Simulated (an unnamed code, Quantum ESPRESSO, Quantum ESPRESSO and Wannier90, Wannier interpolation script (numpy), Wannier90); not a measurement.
**Li3Bi: intrinsic spin Hall effect**

Wanted: a Wannier model of Li3Bi with spin–orbit coupling and its spin Hall conductivity.

Method: PBEsol, plane waves, spinors with spin–orbit coupling; Wannier interpolation, in Quantum ESPRESSO and Wannier90.

## (1) The starting structure

The structure is cubic, space group Fm-3m (No. 225). The conventional cell has a = 6.691 Å, b = 6.691 Å, c = 6.691 Å, α = 90.00°, β = 90.00°, γ = 90.00°. Nearest to Li lie 4 Bi at 2.90 Å and 4 Li at 2.90 Å. Nearest to Li lie 8 Li at 2.90 Å. Nearest to Bi lie 8 Li at 2.90 Å. Farther neighbours are not listed.

The cell is taken from the Materials Project. The cell comes from a database of computed structures and need not be a phase that has been made.

## (2) SCF on spinors

Without spin–orbit coupling the spin Hall conductivity of a non-magnetic crystal vanishes, so the run uses two-component states. It also sets the energy scale for the windows of the Wannier step.

Contents of scf.in:

```
&control
  calculation = 'scf', prefix = 'w', outdir = './tmp', pseudo_dir = './pseudo'
/
&system
  ibrav = 0, nat = 4, ntyp = 2
  ecutwfc = 45
  occupations = 'smearing', smearing = 'fd', degauss = 0.003675
  nbnd = 51
  noncolin = .true., lspinorb = .true.
/
&electrons
  conv_thr = 1e-09, mixing_beta = 0.4, mixing_mode = 'plain', electron_maxstep = 100
/
CELL_PARAMETERS angstrom
 0.00000000 3.34549620 3.34549620
 3.34549620 0.00000000 3.34549620
 3.34549620 3.34549620 0.00000000
ATOMIC_SPECIES
 Li 1.0 Li.upf
 Bi 1.0 Bi.upf
ATOMIC_POSITIONS crystal
 Li 0.75000000 0.75000000 0.75000000
 Li 0.50000000 0.50000000 0.50000000
 Li 0.25000000 0.25000000 0.25000000
 Bi 0.00000000 0.00000000 0.00000000
K_POINTS automatic
 4 4 4 0 0 0
```

Started as:

```console
$ OMP_NUM_THREADS=1 mpirun -n 4 pw.x -nk 4 -in scf.in > scf.out
```

Log:

```text
[excerpt: banner, timings and solver notes left out]
Program PWSCF v.7.5 starts
     bravais-lattice index     =            0
     lattice parameter (alat)  =       8.9408  a.u.
     unit-cell volume          =     505.3686 (a.u.)^3
     number of atoms/cell      =            4
     number of atomic types    =            2
     number of electrons       =        24.00
     number of Kohn-Sham states=           51
     kinetic-energy cutoff     =      45.0000  Ry
     charge density cutoff     =     180.0000  Ry
     scf convergence threshold =      1.0E-09
     mixing beta               =       0.4000
     number of iterations used =            8  plain     mixing
     Exchange-correlation= PBESOL
                           (   1   4  10   8   0   0   0)
     Non magnetic calculation with spin-orbit
     celldm(1)=   8.940759  celldm(2)=   0.000000  celldm(3)=   0.000000
     celldm(4)=   0.000000  celldm(5)=   0.000000  celldm(6)=   0.000000
     crystal axes: (cart. coord. in units of alat)
               a(1) = (   0.000000   0.707107   0.707107 )
               a(2) = (   0.707107   0.000000   0.707107 )
               a(3) = (   0.707107   0.707107   0.000000 )
     reciprocal axes: (cart. coord. in units 2 pi/alat)
               b(1) = ( -0.707107  0.707107  0.707107 )
               b(2) = (  0.707107 -0.707107  0.707107 )
               b(3) = (  0.707107  0.707107 -0.707107 )
     PseudoPot. # 1 for Li read from file:
     ./pseudo/Li.upf
     Pseudo is Norm-conserving, Zval =  3.0
     Generated using ONCVPSP code by D. R. Hamann
     PseudoPot. # 2 for Bi read from file:
     ./pseudo/Bi.upf
     Pseudo is Norm-conserving + core correction, Zval = 15.0
     Generated using ONCVPSP code by D. R. Hamann
     atomic species   valence    mass     pseudopotential
     Li                3.00     1.00000     Li( 1.00)
     Bi               15.00     1.00000     Bi( 1.00)
     48 Sym. Ops., with inversion, found
   Cartesian axes
     site n.     atom                  positions (alat units)
         1        Li     tau(   1) = (   1.0606602   1.0606602   1.0606602  )
         2        Li     tau(   2) = (   0.7071068   0.7071068   0.7071068  )
         3        Li     tau(   3) = (   0.3535534   0.3535534   0.3535534  )
         4        Bi     tau(   4) = (   0.0000000   0.0000000   0.0000000  )
     number of k points=     8  Fermi-Dirac smearing, width (Ry)=  0.0037
                       cart. coord. in units 2pi/alat
[... cut ...]
   -17.4140 -17.4140 -14.4457 -14.4457 -14.4340 -14.4340 -14.4296 -14.4296
    -4.1486  -4.1486   2.5593   2.5593   3.7289   3.7289   5.2574   5.2574
     7.8590   7.8590   9.2932   9.2932   9.9671   9.9671  10.4890  10.4890
    11.4249  11.4249  12.9245  12.9245  13.7502  13.7502  15.2347  15.2347
    16.3480  16.3480  16.5166  16.5166  17.3832  17.3832  18.5599  18.5599
    19.8103  19.8103  20.0319
          k =-0.7071 0.0000 0.0000 (  2586 PWs)   bands (ev):
   -40.4894 -40.4894 -39.8034 -39.8034 -39.7847 -39.7847 -17.4206 -17.4206
   -17.4174 -17.4174 -14.4462 -14.4462 -14.4355 -14.4355 -14.4305 -14.4305
    -3.9629  -3.9629   2.3138   2.3138   3.6077   3.6077   4.1626   4.1626
     6.4398   6.4398   8.9532   8.9532  11.9448  11.9448  13.1637  13.1637
    14.3962  14.3962  14.4452  14.4452  14.7909  14.7909  15.4276  15.4276
    16.0620  16.0620  16.0747  16.0747  16.4624  16.4624  17.0167  17.0168
    17.1908  17.1908  18.2011
          k =-0.7071 0.3536 0.0000 (  2580 PWs)   bands (ev):
   -40.4877 -40.4877 -39.7924 -39.7924 -39.7924 -39.7924 -17.4189 -17.4189
   -17.4172 -17.4172 -14.4455 -14.4455 -14.4327 -14.4327 -14.4320 -14.4320
    -3.9612  -3.9612   2.4615   2.4615   3.4278   3.4278   3.6803   3.6803
     8.3813   8.3813   9.2093   9.2093  10.8822  10.8822  10.9007  10.9007
    12.9652  12.9652  13.9790  13.9790  15.0348  15.0348  15.0364  15.0364
    15.6081  15.6081  17.2133  17.2133  17.4451  17.4451  17.5982  17.5982
    20.5761  20.5764  20.9663
     the Fermi energy is     6.4659 ev
!    total energy              =    -206.51163406 Ry
     estimated scf accuracy    <          7.4E-10 Ry
     smearing contrib. (-TS)   =      -0.00028822 Ry
     internal energy E=F+TS    =    -206.51134585 Ry
     The total energy is F=E-TS. E is the sum of the following terms:
     one-electron contribution =     -88.86642504 Ry
     hartree contribution      =      49.29231172 Ry
     xc contribution           =     -52.55268719 Ry
     ewald contribution        =    -114.38454534 Ry
     convergence has been achieved in   7 iterations
     XML data file, charge density, pseudopotentials, collected wavefunctions
     Called by init_run:
     Called by electrons:
     Called by c_bands:
     Called by *egterg:
     Called by h_psi:
                                        0.00s GPU  (      64 calls)
     General routines
     Parallel routines
=------------------------------------------------------------------------------=
   JOB DONE.
=------------------------------------------------------------------------------=
=------------------------------------------------------------------------------=
   JOB DONE.
=------------------------------------------------------------------------------=
```

Wall time 9.1 s (4 MPI ranks of Arm Neoverse V1, shared host).

Read from the output:

```yaml
fermi_energy: 6.466 eV
```

The run, held to time reversal, converged; its Fermi energy lies at 6.47 eV on this program's zero.

## (3) States along a path

A path that lies mostly off the mesh serves as the test of the interpolation.

Contents of bands.in:

```
&control
  calculation = 'bands', prefix = 'w', outdir = './tmp', pseudo_dir = './pseudo', verbosity = 'low'
/
&system
  ibrav = 0, nat = 4, ntyp = 2
  ecutwfc = 45
  occupations = 'smearing', smearing = 'fd', degauss = 0.003675
  nbnd = 51
  noncolin = .true., lspinorb = .true.
/
&electrons
  conv_thr = 1e-09, mixing_beta = 0.4, mixing_mode = 'plain', electron_maxstep = 100, diago_full_acc = .true.
/
CELL_PARAMETERS angstrom
 0.00000000 3.34549620 3.34549620
 3.34549620 0.00000000 3.34549620
 3.34549620 3.34549620 0.00000000
ATOMIC_SPECIES
 Li 1.0 Li.upf
 Bi 1.0 Bi.upf
ATOMIC_POSITIONS crystal
 Li 0.75000000 0.75000000 0.75000000
 Li 0.50000000 0.50000000 0.50000000
 Li 0.25000000 0.25000000 0.25000000
 Bi 0.00000000 0.00000000 0.00000000
K_POINTS crystal_b
6
 0.00000000 0.00000000 0.00000000 10
 0.50000000 0.00000000 0.50000000 10
 0.62500000 0.25000000 0.62500000 10
 0.37500000 0.37500000 0.75000000 10
 0.00000000 0.00000000 0.00000000 10
 0.50000000 0.50000000 0.50000000 10
```

Started as:

```console
$ OMP_NUM_THREADS=1 mpirun -n 4 pw.x -nk 4 -in bands.in > bands.out
```

Log:

```text
[excerpt: banner, timings and solver notes left out]
[banner, memory and clock lines left out]
     bravais-lattice index     =            0
     lattice parameter (alat)  =       8.9408  a.u.
     unit-cell volume          =     505.3686 (a.u.)^3
     number of atoms/cell      =            4
     number of atomic types    =            2
     number of electrons       =        24.00
     number of Kohn-Sham states=           51
     kinetic-energy cutoff     =      45.0000  Ry
     charge density cutoff     =     180.0000  Ry
     Exchange-correlation= PBESOL
[...]
-40.4718 -40.4718 -39.7758 -39.7758 -39.7752 -39.7752 -17.4148 -17.4148
   -17.4059 -17.4059 -14.4427 -14.4427 -14.4314 -14.4314 -14.4205 -14.4205
    -4.1415  -4.1415   2.0015   2.0015   4.7499   4.7499   5.8591   5.8591
     7.6695   7.6695   8.1347   8.1347   8.2029   8.2029  11.3763  11.3763
    13.2199  13.2199  13.7420  13.7420  14.4421  14.4421  14.4658  14.4658
    14.9207  14.9207  15.1751  15.1751  17.8194  17.8194  18.8418  18.8418
    20.3217  20.3217  20.4293
     XML data file, pseudopotentials, collected wavefunctions
                                        0.00s GPU  (     526 calls)
                                        0.00s GPU  (     526 calls)
```

Wall time 63 s (4 MPI ranks).

## (4) Non-self-consistent run

This interface needs every point of a uniform mesh, without symmetry, and many empty states for the outer window.

Contents of nscf.in:

```
&control
  calculation = 'nscf', prefix = 'w', outdir = './tmp', pseudo_dir = './pseudo', verbosity = 'low'
/
&system
  ibrav = 0, nat = 4, ntyp = 2
  ecutwfc = 45
  occupations = 'smearing', smearing = 'fd', degauss = 0.003675
  nbnd = 82
  noncolin = .true., lspinorb = .true.
  nosym = .true., noinv = .true.
/
&electrons
  conv_thr = 1e-09, mixing_beta = 0.4, mixing_mode = 'plain', electron_maxstep = 100, diago_full_acc = .true.
/
CELL_PARAMETERS angstrom
 0.00000000 3.34549620 3.34549620
 3.34549620 0.00000000 3.34549620
 3.34549620 3.34549620 0.00000000
ATOMIC_SPECIES
 Li 1.0 Li.upf
 Bi 1.0 Bi.upf
ATOMIC_POSITIONS crystal
 Li 0.75000000 0.75000000 0.75000000
 Li 0.50000000 0.50000000 0.50000000
 Li 0.25000000 0.25000000 0.25000000
 Bi 0.00000000 0.00000000 0.00000000
K_POINTS crystal
27
 0.0000000000 0.0000000000 0.0000000000 0.03703704
 0.0000000000 0.0000000000 0.3333333333 0.03703704
 0.0000000000 0.0000000000 0.6666666667 0.03703704
 ... (the rest of the uniform mesh)
```

Started as:

```console
$ OMP_NUM_THREADS=1 mpirun -n 4 pw.x -nk 4 -in nscf.in > nscf.out
```

Log:

```text
[excerpt: banner, timings and solver notes left out]
[banner, memory and clock lines left out]
     bravais-lattice index     =            0
     lattice parameter (alat)  =       8.9408  a.u.
     unit-cell volume          =     505.3686 (a.u.)^3
     number of atoms/cell      =            4
     number of atomic types    =            2
     number of electrons       =        24.00
     number of Kohn-Sham states=           82
     kinetic-energy cutoff     =      45.0000  Ry
     charge density cutoff     =     180.0000  Ry
[...]
17.5295  17.5295  19.0628  19.0628  23.1383  23.1383  23.4485  23.4485
    24.6496  24.6496  24.8982  24.8982  25.2630  25.2630  25.3061  25.3061
    26.6775  26.6775  26.7436  26.7436  26.7542  26.7542  27.0028  27.0028
    27.2254  27.2254  29.5947  29.5947  29.6640  29.6640  30.1622  30.1622
    30.3149  30.3149
     the Fermi energy is     6.7551 ev
     (compare with:     6.4659 eV, computed in scf)
     XML data file, pseudopotentials, collected wavefunctions
                                        0.00s GPU  (     334 calls)
                                        0.00s GPU  (     334 calls)
```

It took 60 s on 4 MPI ranks; 4 min of CPU time.

## (5) The interface to Wannier90

Overlaps between neighbouring points give spreads and the position operator; the spin matrices serve the spin current.

Contents of pw2wan.in:

```
&inputpp
  outdir = './tmp', prefix = 'w', seedname = 'w'
  write_mmn = .true., write_amn = .true., write_spn = .true., spn_formatted = .true.
/
```

Started as:

```console
$ OMP_NUM_THREADS=1 mpirun -n 4 pw2wannier90.x -in pw2wan.in > pw2wannier90.out
```

Log:

```text
[excerpt: banner, timings and solver notes left out]
[banner, memory and clock lines left out]
     Reading nscf_save data
     ./tmp/w.save/
     IMPORTANT: XC functional enforced from input :
     Exchange-correlation= PBESOL
                           (   1   4  10   8   0   0   0)
     Any further DFT definition will be discarded
     Please, verify this is what you really want
     Reading collected, re-writing distributed wavefunctions
      Spin CASE ( non-collinear )
  Wannier mode is: standalone
  -----------------
  *** Reading nnkp
  -----------------
[...]
1.060660    1.060660    1.060660  1  1  1    1.000000
[... cut ...]
  *** Compute  A projections
  Number of local k points =       27
  AMN calculated
  ---------------
  *** Compute  M
  ---------------
  Number of local k points =       27
  MMN calculated
  ------------------
  *** Compute  Spin
  ------------------
  Number of local k points =       27
  SPIN calculated
  *** Orbital terms are not computed
  *** SHC terms are not computed
  ----------------
  *** Write bands
  ----------------
  *** Plot info is not printed
  *** Parity info is not printed
  ------------
  *** Stop pp
  ------------
     Internal routines:
     Internal routines:
```

Elapsed: 13 s, on 4 MPI ranks.

## (6) Wannier90

The subspace is chosen for smoothness across the zone with the frozen states kept; with no localisation steps the functions are the projections of the trial orbitals on that subspace.

Contents of w.win:

```
num_wann = 32
num_bands = 66
exclude_bands = 1-16
dis_win_max = 30.26
dis_froz_max = 8.47
dis_num_iter = 40
dis_conv_tol = 1e-7
dis_mix_ratio = 0.8
num_iter = 0
conv_tol = 1e-6
conv_window = 4
num_print_cycles = 50
guiding_centres = true
spinors = true
spn_formatted = true
write_u_matrices = true
begin projections
f=0.750000,0.750000,0.750000:s;p
f=0.500000,0.500000,0.500000:s;p
f=0.250000,0.250000,0.250000:s;p
f=0.000000,0.000000,0.000000:s;p
end projections
begin unit_cell_cart
ang
 0.00000000 3.34549620 3.34549620
 3.34549620 0.00000000 3.34549620
 3.34549620 3.34549620 0.00000000
end unit_cell_cart
begin atoms_frac
Li 0.75000000 0.75000000 0.75000000
Li 0.50000000 0.50000000 0.50000000
Li 0.25000000 0.25000000 0.25000000
Bi 0.00000000 0.00000000 0.00000000
end atoms_frac
mp_grid = 3 3 3
begin kpoints
 0.0000000000 0.0000000000 0.0000000000
 0.0000000000 0.0000000000 0.3333333333
 0.0000000000 0.0000000000 0.6666666667
 ... (the rest of the uniform mesh)
end kpoints
```

Started as:

```console
$ OMP_NUM_THREADS=1 mpirun -n 4 wannier90.x w > wannier90.out
```

Log:

```text
[excerpt: banners, tables of k-points and intermediate centres left out]
                                    SYSTEM
                                    ------
                              Lattice Vectors (Ang)
                    a_1     0.000000   3.345496   3.345496
                    a_2     3.345496   0.000000   3.345496
                    a_3     3.345496   3.345496   0.000000
                   Unit Cell Volume:      74.88789  (Ang^3)
                        Reciprocal-Space Vectors (Ang^-1)
                    b_1    -0.939051   0.939051   0.939051
                    b_2     0.939051  -0.939051   0.939051
                    b_3     0.939051   0.939051  -0.939051
 *----------------------------------------------------------------------------*
 |   Site       Fractional Coordinate          Cartesian Coordinate (Ang)     |
 +----------------------------------------------------------------------------+
 | li   1   0.75000   0.75000   0.75000   |    5.01824   5.01824   5.01824    |
 | li   2   0.50000   0.50000   0.50000   |    3.34550   3.34550   3.34550    |
 | li   3   0.25000   0.25000   0.25000   |    1.67275   1.67275   1.67275    |
 | bi   1   0.00000   0.00000   0.00000   |    0.00000   0.00000   0.00000    |
 *----------------------------------------------------------------------------*
[... cut ...]
  WF centre and spread   14  (  3.345496,  3.345496,  3.345496 )     1.59534606
  WF centre and spread   15  (  3.345496,  3.345496,  3.345496 )     1.59534606
  WF centre and spread   16  (  3.345496,  3.345496,  3.345496 )     1.59534606
  WF centre and spread   17  (  1.672748,  1.672748,  1.672748 )     1.96927966
  WF centre and spread   18  (  1.672748,  1.672748,  1.672748 )     1.96927966
  WF centre and spread   19  (  1.672748,  1.672748,  1.672748 )     1.67522303
  WF centre and spread   20  (  1.672748,  1.672748,  1.672748 )     1.67522303
  WF centre and spread   21  (  1.672748,  1.672748,  1.672748 )     1.67521874
  WF centre and spread   22  (  1.672748,  1.672748,  1.672748 )     1.67521874
  WF centre and spread   23  (  1.672748,  1.672748,  1.672748 )     1.67521874
  WF centre and spread   24  (  1.672748,  1.672748,  1.672748 )     1.67521874
  WF centre and spread   25  (  0.000000,  0.000000, -0.000000 )     1.37384375
  WF centre and spread   26  ( -0.000000, -0.000000, -0.000000 )     1.37384375
  WF centre and spread   27  (  0.000000, -0.000000,  0.000000 )     1.78506738
  WF centre and spread   28  (  0.000000, -0.000000, -0.000000 )     1.78506738
  WF centre and spread   29  (  0.000000,  0.000000,  0.000000 )     1.78506819
  WF centre and spread   30  (  0.000000, -0.000000,  0.000000 )     1.78506819
  WF centre and spread   31  (  0.000000, -0.000000, -0.000000 )     1.78506819
  WF centre and spread   32  ( -0.000000,  0.000000, -0.000000 )     1.78506819
  Sum of centres and spreads ( 80.291909, 80.291909, 80.291909 )    54.99494856
         Spreads (Ang^2)       Omega I      =    33.376570802
        ================       Omega D      =     0.003210129
                               Omega OD     =    21.615167818
    Final Spread (Ang^2)       Omega Total  =    54.994948750
 Writing checkpoint file w.chk... done
 *---------------------------------------------------------------------------*
 |                               PLOTTING                                    |
 *---------------------------------------------------------------------------*
 *===========================================================================*
 *===========================================================================*
 All done: wannier90 exiting
```

Wannier90's subspace iteration was stopped at its cap, which is common practice; the check of the interpolation is the first test of the model.

This step gave:

* gauge-invariant spread: 33.38 Å²
* diagonal spread: 0.003210 Å²
* off-diagonal spread: 21.62 Å²
* total spread: 54.99 Å²

(Part 1 of 2 ends here.)

[Logs and program files are shortened in this print: banners, set-up blocks, solver, clock and traceback lines can be left out without a mark of their own.]

[Logs are printed without paths, hosts, clocks, repeated set-up lines and the standing remarks that a program may print on its own settings, such as how far it seeks lower states.]

[Hosts, paths, dates, database ids (printed as entryN), source tags and the programs' standing remarks are cut or masked in the printed files.]

[Where a cell is said to come from a database of computed structures, the database is the Materials Project.]

[Lattice constants of own cells that a recipe calls measured were typed without a cited source.]
